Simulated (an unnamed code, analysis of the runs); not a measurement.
# A homologous series of junctions, from (CH2)3 chain with amine ends, between Au (111) faces with adatoms, part 2 of 4

Wanted: G and thermopower along the series, and a fit against length.

The experiment to be reproduced. Break junctions of alkanediamines with 2 to 8 carbons on gold gave a decay constant of 0.91 ± 0.03 per methylene group (Venkataraman et al., Nano Lett. (2006), arXiv:cond-mat/0603281).

unnamed code; DFT PBE, plane waves, PAW; relaxation of a junction, electrodes held but for their tips (the session's first sound run).

So far. Step 2 (Relaxing the junction, 89 atoms, molecule alkane C3 …): The largest force component on a free atom ends at 0.025 eV/Å, under the limit of 0.05. The apex atoms end 8.64 Å apart, and their nearest bridge atoms lie at 2.22 Å (Au–N) and 2.22 Å (Au–N).

## (3) The open system, 89 atoms, molecule alkane C3, amine ends, units 3

This step: DFT PBE, plane waves, PAW; transmission of a junction between electrodes (unnamed code).

The cell is now read as a scatterer between two semi-infinite leads, named by two sites one period apart. The scattering states in its self-consistent potential are matched to the leads' states at each energy. A mesh across the current samples the surface zone of the faces.

Contents of input.yaml:

```yaml
crystal:
  lattice:
    - [8.8246926292, 0.0, 0.0]
    - [4.4123463146, 7.6424079975, 0.0]
    - [0.0, 0.0, 29.7081579927]
  atoms:
    - { symbol: Au, position: [0.722222222, 0.722222222, -2.0e-10] }
    - { symbol: Au, position: [0.722222222, 0.055555556, -2.0e-10] }
    - { symbol: Au, position: [0.722222222, 0.388888889, -2.0e-10] }
    - { symbol: Au, position: [0.055555556, 0.722222222, -2.0e-10] }
    - { symbol: Au, position: [0.0555555555, 0.055555556, -2.0e-10] }
    - { symbol: Au, position: [0.0555555555, 0.388888889, -2.0e-10] }
    - { symbol: Au, position: [0.388888889, 0.722222222, -2.0e-10] }
    - { symbol: Au, position: [0.3888888885, 0.055555556, -2.0e-10] }
    - { symbol: Au, position: [0.388888889, 0.388888889, -2.0e-10] }
    - { symbol: Au, position: [0.8333333335, 0.833333333, 0.0808457098] }
    - { symbol: Au, position: [0.833333333, 0.166666667, 0.0808457098] }
    - { symbol: Au, position: [0.833333333, 0.5, 0.0808457098] }
    - { symbol: Au, position: [0.166666667, 0.833333333, 0.0808457098] }
    - { symbol: Au, position: [0.1666666665, 0.166666667, 0.0808457098] }
    - { symbol: Au, position: [0.166666667, 0.5, 0.0808457098] }
    - { symbol: Au, position: [0.5, 0.833333333, 0.0808457098] }
    - { symbol: Au, position: [0.5, 0.166666667, 0.0808457098] }
    - { symbol: Au, position: [0.5, 0.5, 0.0808457098] }
    - { symbol: Au, position: [0.9444444445, 0.944444444, 0.1616914193] }
    - { symbol: Au, position: [0.944444444, 0.277777778, 0.1616914193] }
    - { symbol: Au, position: [0.9444444445, 0.611111111, 0.1616914193] }
    - { symbol: Au, position: [0.277777778, 0.944444444, 0.1616914193] }
    - { symbol: Au, position: [0.277777778, 0.277777778, 0.1616914193] }
    - { symbol: Au, position: [0.277777778, 0.611111111, 0.1616914193] }
    - { symbol: Au, position: [0.6111111115, 0.944444444, 0.1616914193] }
    - { symbol: Au, position: [0.611111111, 0.277777778, 0.1616914193] }
    - { symbol: Au, position: [0.611111111, 0.611111111, 0.1616914193] }
    - { symbol: Au, position: [0.0555555555, 0.055555556, 0.2425371288] }
    - { symbol: Au, position: [0.0555555555, 0.388888889, 0.2425371288] }
    - { symbol: Au, position: [0.055555556, 0.722222222, 0.2425371288] }
    - { symbol: Au, position: [0.3888888885, 0.055555556, 0.2425371288] }
    - { symbol: Au, position: [0.388888889, 0.388888889, 0.2425371288] }
    - { symbol: Au, position: [0.388888889, 0.722222222, 0.2425371288] }
    - { symbol: Au, position: [0.722222222, 0.055555556, 0.2425371288] }
    - { symbol: Au, position: [0.722222222, 0.388888889, 0.2425371288] }
    - { symbol: Au, position: [0.722222222, 0.722222222, 0.2425371288] }
    - { symbol: Au, position: [0.5166315973, 0.4881387058, 0.3142169604] }
    - { symbol: "N", position: [0.3562914499, 0.5159626935, 0.374662172] }
    - { symbol: C, position: [0.4428315973, 0.5049837854, 0.4178415691] }
    - { symbol: C, position: [0.3447744282, 0.5, 0.4595771448] }
    - { symbol: C, position: [0.4478153827, 0.4950162146, 0.5013127204] }
    - { symbol: "N", position: [0.3722541434, 0.4840373065, 0.5444921175] }
    - { symbol: H, position: [0.3266753063, 0.4181642653, 0.3714107267] }
    - { symbol: H, position: [0.2412836476, 0.631802857, 0.371303963] }
    - { symbol: H, position: [0.5730836446, 0.3871591212, 0.4166890787] }
    - { symbol: H, position: [0.4642983568, 0.6172945815, 0.4194132169] }
    - { symbol: H, position: [0.3286682597, 0.383972638, 0.4585543922] }
    - { symbol: H, position: [0.2126408977, 0.616027362, 0.4605998973] }
    - { symbol: H, position: [0.5815929383, 0.3827054185, 0.4997410727] }
    - { symbol: H, position: [0.4602427658, 0.6128408788, 0.5024652108] }
    - { symbol: H, position: [0.2448395716, 0.5818357347, 0.5477435628] }
    - { symbol: H, position: [0.3730865046, 0.368197143, 0.5478503266] }
    - { symbol: Au, position: [0.5047703031, 0.5118612942, 0.6049373291] }
    - { symbol: Au, position: [0.277777778, 0.277777778, 0.6766171608] }
    - { symbol: Au, position: [0.277777778, 0.611111111, 0.6766171608] }
    - { symbol: Au, position: [0.277777778, 0.944444444, 0.6766171608] }
    - { symbol: Au, position: [0.611111111, 0.277777778, 0.6766171608] }
    - { symbol: Au, position: [0.611111111, 0.611111111, 0.6766171608] }
    - { symbol: Au, position: [0.6111111115, 0.944444444, 0.6766171608] }
    - { symbol: Au, position: [0.944444444, 0.277777778, 0.6766171608] }
    - { symbol: Au, position: [0.9444444445, 0.611111111, 0.6766171608] }
    - { symbol: Au, position: [0.9444444445, 0.944444444, 0.6766171608] }
    - { symbol: Au, position: [0.388888889, 0.388888889, 0.7574628703] }
    - { symbol: Au, position: [0.388888889, 0.722222222, 0.7574628703] }
    - { symbol: Au, position: [0.3888888885, 0.055555556, 0.7574628703] }
    - { symbol: Au, position: [0.722222222, 0.388888889, 0.7574628703] }
    - { symbol: Au, position: [0.722222222, 0.722222222, 0.7574628703] }
    - { symbol: Au, position: [0.722222222, 0.055555556, 0.7574628703] }
    - { symbol: Au, position: [0.0555555555, 0.388888889, 0.7574628703] }
    - { symbol: Au, position: [0.055555556, 0.722222222, 0.7574628703] }
    - { symbol: Au, position: [0.0555555555, 0.055555556, 0.7574628703] }
    - { symbol: Au, position: [0.5, 0.5, 0.8383085798] }
    - { symbol: Au, position: [0.5, 0.833333333, 0.8383085798] }
    - { symbol: Au, position: [0.5, 0.166666667, 0.8383085798] }
    - { symbol: Au, position: [0.833333333, 0.5, 0.8383085798] }
    - { symbol: Au, position: [0.8333333335, 0.833333333, 0.8383085798] }
    - { symbol: Au, position: [0.833333333, 0.166666667, 0.8383085798] }
    - { symbol: Au, position: [0.166666667, 0.5, 0.8383085798] }
    - { symbol: Au, position: [0.166666667, 0.833333333, 0.8383085798] }
    - { symbol: Au, position: [0.1666666665, 0.166666667, 0.8383085798] }
    - { symbol: Au, position: [0.611111111, 0.611111111, 0.9191542898] }
    - { symbol: Au, position: [0.6111111115, 0.944444444, 0.9191542898] }
    - { symbol: Au, position: [0.611111111, 0.277777778, 0.9191542898] }
    - { symbol: Au, position: [0.9444444445, 0.611111111, 0.9191542898] }
    - { symbol: Au, position: [0.9444444445, 0.944444444, 0.9191542898] }
    - { symbol: Au, position: [0.944444444, 0.277777778, 0.9191542898] }
    - { symbol: Au, position: [0.277777778, 0.611111111, 0.9191542898] }
    - { symbol: Au, position: [0.277777778, 0.944444444, 0.9191542898] }
    - { symbol: Au, position: [0.277777778, 0.277777778, 0.9191542898] }
kpoints:
  mp_grid: { grid: [4, 4, 1] }
scf:
  occupations: { method: fermi_dirac, width: 0.1 }
hamiltonian:
  xc: pbe
output:
  transmission: { leads: [[80, 0]], e_range: [-0.7, 0.7], de: 0.035, kmesh: [4, 4] }
  dos: { projected: true, e_range: [-5, 4] }
  write_potential: true
  write_density: true
  volumetric_format: npy
```

Started as:

```bash
$ dft run input.yaml --threads 16 --pin off --max-ram 61440MiB --backend cuda --events-out ev --progress --plain --runs-dir out --max-vram 78GiB
```

Numbers of over 12 decimals in the logs are rounded to 6 here.

The program printed:

```text
[...]
Crystal: 89 atoms, lattice volume = 2003.575 Å³
Basis set: ecut = 420 eV, 39225 PW (Γ)
Bands: 863, of which v1, the nominal top of the filled ones, is band 719 counted from 1 (718 counted from 0)
Symmetry: 2 space group operations
[...]
k-points: 7 of 16 (time reversal used)
[...]
SCF iter   1: F=—  HF=-974726.389606 eV  |F-HF|=—  |Δ(HF+E_count)|=         —  Δρ=3.63e-3  dr2=8.35e0  ethr=1.77e-3  ⟨swp⟩=5.0  Hψ=21035  notcnv=0  defer=703
[...]
SCF iter   9: F=-974726.073275 eV  HF=-974726.073275 eV  |F-HF|=4.42e-9  |Δ(HF+E_count)|=   4.61e-8  Δρ=7.92e-7  dr2=1.22e-8  ethr=6.95e-12  ⟨swp⟩=13.6  Hψ=27745  notcnv=0
SCF 1 converged in 9 iterations: F = -974726.073275 eV  dr2 = 1.22e-8
[...]
transmission: 58 of 460 steps passed
transmission: 94 of 460 steps passed
[...]
transmission: 414 of 460 steps passed
[...]
SCF converged after 9 iterations
[...]
--- Transmission ---
  basis      : 595 plane waves across, 46 finite elements along
  points     : 10, standing for a mesh of 4 x 4
  on the GPU : 10 of these points
  filling    : by the input's occupations and mesh, since the crystals that have channels conduct as metals do. If one of these is a semiconductor, that mesh has misplaced its level
  energies   : 41 from -0.700000 to 0.700000 eV about the Fermi level, 0.035000 eV apart; the leads are filled to 0.000000 eV, and channels, transmission and decay are at 0.000000 eV
  crystal 0  : Au9, at the sites [80, 0], period 2.4018 Å, over 19.21 Å; its Hamiltonian steps by up to 24.7 meV
    offset         : up to 0.0000 Å between an atom of the period and one for which it stands
    filled         : 0.5 meV over the level at which it is neutral
    channels       : 7.687500e0 a spin
    conductance    : 8.8219e14 S/m² at 300 K; may be off by some 0.0 % by where its bands' edges are placed, 11.5 % from the k-mesh, 0.0 % from the distance to neutral
  junction   : crystal 0 to crystal 0, -0.50 to 26.80 Å
    transmission   : 6.970772e-3 a spin
    conductance    : 8.0566e11 S/m² at 300 K (5.6517e11 on every other point, 8.0295e11 on every other energy)
    error estimate : 0.3 % from the energy spacing and 23.1 % from band edges of the leads and from resonances (wavevectors taken as independent; lower de), 62.9 % from the k-mesh, 10.2 % from the steps of its leads' Hamiltonians or their offsets (lay more layers), 0.0 % from the distance to neutral
    resistance     : 1.2401e0 Ω µm² beyond half of each lead's own
```

The job ended after 4.1 min (1 × NVIDIA GB200 with 16 threads of Arm Neoverse V2, shared host; peak memory 16 GiB; 30 min of CPU time).

The column dr2 measures how far the density is from self-consistency, as an energy; F and HF (Harris–Foulkes) agree once it is small.

Numbers from this step:

| Property | Result |
| --- | --- |
| energy at zero smearing | -974725.5942 eV |
| transmission at the energy nearest the Fermi level, one spin | 0.006971 |
| step of the lead's Hamiltonian | 24.7 meV |
| conductance of the junction | 0.007013 G₀ |
| conductance of the bulk lead, a 3×3 cell, mean over the mesh | 7.679 G₀ |
| channels of the bulk lead, one spin, mean over the mesh | 7.688 |

Table of transmission, one spin by energy, zero at the Fermi level:

| energy (eV) | transmission, one spin |
| --- | --- |
| -0.700 | 0.00794 |
| -0.665 | 0.00826 |
| -0.595 | 0.00970 |
| -0.560 | 0.0111 |
| -0.525 | 0.0124 |
| -0.490 | 0.0123 |
| -0.455 | 0.0105 |
| -0.420 | 0.00878 |
| -0.350 | 0.00723 |
| -0.315 | 0.00702 |
| -0.280 | 0.00694 |
| -0.210 | 0.00684 |
| -0.175 | 0.00684 |
| -0.105 | 0.00681 |
| -0.070 | 0.00686 |
| -0.035 | 0.00688 |
| 0.000 | 0.00697 |
| 0.035 | 0.00708 |
| 0.070 | 0.00739 |
| 0.105 | 0.00759 |
| 0.175 | 0.00920 |
| 0.210 | 0.0152 |
| 0.280 | 0.00554 |
| 0.315 | 0.00402 |
| 0.350 | 0.00350 |
| 0.420 | 0.00313 |
| 0.455 | 0.00306 |
| 0.490 | 0.00300 |
| 0.560 | 0.00294 |
| 0.595 | 0.00293 |
| 0.665 | 0.00294 |
| 0.700 | 0.00292 |

Open channels of the lead, one spin against energy, zero at the Fermi level:

| energy (eV) | open channels of the lead, one spin |
| --- | --- |
| -0.700 | 5.69 |
| -0.665 | 5.81 |
| -0.630 | 5.81 |
| -0.595 | 5.81 |
| -0.560 | 5.81 |
| -0.525 | 5.81 |
| -0.490 | 5.81 |
| -0.420 | 6.56 |
| -0.385 | 6.56 |
| -0.350 | 6.56 |
| -0.315 | 7.31 |
| -0.280 | 7.69 |
| -0.245 | 7.69 |
| -0.210 | 7.69 |
| -0.175 | 7.69 |
| -0.140 | 7.69 |
| -0.105 | 7.69 |
| -0.070 | 7.69 |
| -0.035 | 7.69 |
| 0.000 | 7.69 |
| 0.035 | 7.69 |
| 0.070 | 7.69 |
| 0.105 | 7.69 |
| 0.140 | 7.69 |
| 0.175 | 7.69 |
| 0.210 | 7.69 |
| 0.245 | 7.31 |
| 0.280 | 7.31 |
| 0.315 | 7.31 |
| 0.350 | 7.31 |
| 0.385 | 7.31 |
| 0.420 | 7.31 |
| 0.490 | 7.31 |
| 0.525 | 7.31 |
| 0.560 | 7.31 |
| 0.595 | 7.31 |
| 0.630 | 7.31 |
| 0.665 | 7.31 |
| 0.700 | 7.31 |

The planar mean of the electrostatic potential energy, less the Fermi level oscillates, so the rows of the table below give means over windows of 1 Å about each position, cut where the curve ends. Its first 14 maxima inside the range that stand out by 2 % of the span (Å: eV): 1.2: 0.920, 3.7: 0.690, 5.9: 0.873, 8.8: 2.75, 10.2: 3.15, 11.7: 2.24, 13.1: 1.94, 14.3: 1.95, 15.6: 2.23, 16.9: 3.15, 18.7: 2.82, 21.2: 0.913, 23.8: 0.860, 26.1: 0.896. Its minima: 2.5: -15.9, 4.8: -16.2, 7.1: -15.9, 9.4: 2.19, 11.0: 1.37, 12.3: 0.860, 13.5: 0.855, 14.9: 0.784, 16.3: 1.43, 17.8: 2.18, 20.2: -15.8, 22.4: -16.1, 25.0: -16.1, 27.3: -16.2.

The planar mean of the electrostatic potential energy, less the Fermi level by z; means over each step:

z (Å), planar mean of the electrostatic potential energy, less the Fermi level (eV) and a bar from the least value:
```
        0      -13.8 
        1       -2.7 ####################
        2      -10.8 ######
        3       -7.8 ###########
        4       -4.9 ################
        5      -13.2 #
        6       -1.6 ######################
        7      -12.7 ##
        8       -4.2 #################
        9        2.5 #############################
       10        2.7 ##############################
       11        1.9 ############################
       12        1.6 ############################
       13        1.5 ############################
       14        1.4 ###########################
       15        1.4 ############################
       16        1.7 ############################
       17        2.8 ##############################
       18        2.4 #############################
       19        0.0 #########################
       20      -13.3 #
       21       -3.6 ###################
       22       -9.5 ########
       23       -9.4 ########
       24       -3.5 ###################
       25      -13.7 
       26       -2.1 #####################
       27      -12.0 ###
       28       -6.4 #############
       29       -6.2 ##############
```

By hand: the program gives 8.0566 × 10^11 S/m² over the cell's cross-section of 67.44 Å² = 6.744 × 10^-19 m², so one cell conducts 5.434 × 10^-7 S. Divided by G0 = 2e²/h = 7.748 × 10^-5 S this is 0.00701 G0, a resistance of 1840 kΩ.

The conductance is 0.00701 G₀. The value hangs on where a semilocal functional puts the molecule's levels, which is known only roughly. The lead's Hamiltonian steps by 24.7 meV, which the program lets pass, though it counts in the error estimate. The largest term of the program's error estimate is 63 %, from the k-mesh.

## (4) Landauer integrals, 89 atoms

This step: Landauer integrals over the computed T(E), interpolated linearly between its energies (analysis of the runs above).

Conductance and thermopower are moments of T(E) over the thermal window; sliding the window along E stands for a gate that leaves T(E) rigid.

Numbers from this step:

| Property | Result |
| --- | --- |
| conductance at 300 K, interpolated from T(E) | 0.007029 G₀ |
| thermopower at 300 K | -4.312 μV/K |
| Lorenz number over L0 | 1.032 |

T(E) held rigid; rough near sharp steps of T(E). The conductance at 300 K by shift of the leads' level:

| shift of the leads' level (eV) | conductance at 300 K (G₀) |
| --- | --- |
| -0.350 | 0.00752 |
| -0.300 | 0.00709 |
| -0.250 | 0.00692 |
| -0.200 | 0.00686 |
| -0.150 | 0.00684 |
| -0.100 | 0.00685 |
| -0.050 | 0.00690 |
| 0.000 | 0.00703 |
| 0.050 | 0.00731 |
| 0.100 | 0.00787 |
| 0.150 | 0.00913 |
| 0.200 | 0.0107 |
| 0.250 | 0.00905 |
| 0.300 | 0.00574 |
| 0.350 | 0.00396 |

T(E) held rigid; rough near sharp steps of T(E). The thermopower at 300 K by shift of the leads' level:

| shift of the leads' level (eV) | thermopower at 300 K (μV/K) |
| --- | --- |
| -0.350 | 13.9 |
| -0.300 | 6.11 |
| -0.250 | 2.42 |
| -0.200 | 0.931 |
| -0.150 | 0.196 |
| -0.100 | -0.658 |
| -0.050 | -1.97 |
| 0.000 | -4.31 |
| 0.050 | -8.43 |
| 0.100 | -15.8 |
| 0.150 | -22.9 |
| 0.200 | -2.15 |
| 0.250 | 44.0 |
| 0.300 | 63.8 |
| 0.350 | 42.4 |

The two levels move by half the bias each and T(E) is held rigid. The current from the zero-bias T(E) by bias:

| bias (V) | current from the zero-bias T(E) (μA) |
| --- | --- |
| 0.000 | 0 |
| 0.100 | 0.0546 |
| 0.200 | 0.111 |
| 0.300 | 0.170 |
| 0.400 | 0.235 |
| 0.500 | 0.301 |
| 0.600 | 0.356 |
| 0.700 | 0.403 |
| 0.800 | 0.448 |

By hand, Mott's formula: S = −(π²k²T/3e) d ln T/dE, and π²k²T/3e = 7.33 μV/K × eV at 300 K. The computed T is 0.00686 at -0.070 eV and 0.00739 at +0.070 eV, so d ln T/dE ≈ 0.538 per eV and S ≈ -3.95 μV/K, against -4.31 from the integrals.

The thermopower is -4.31 μV/K. The Lorenz ratio is 1.03, where the Wiedemann-Franz law gives 1. These values rest on a semilocal level alignment and on the mesh across the current. Moving the level by up to 0.1 eV either way gives -16 to -0.66 μV/K.

(Part 2 of 4 ends here.)

[Logs are printed without paths, hosts, clocks, repeated set-up lines and the standing remarks that a program may print on its own settings, such as how far it seeks lower states.]

[Hosts, paths, dates, database ids (printed as entryN), source tags and the programs' standing remarks are cut or masked in the printed files.]
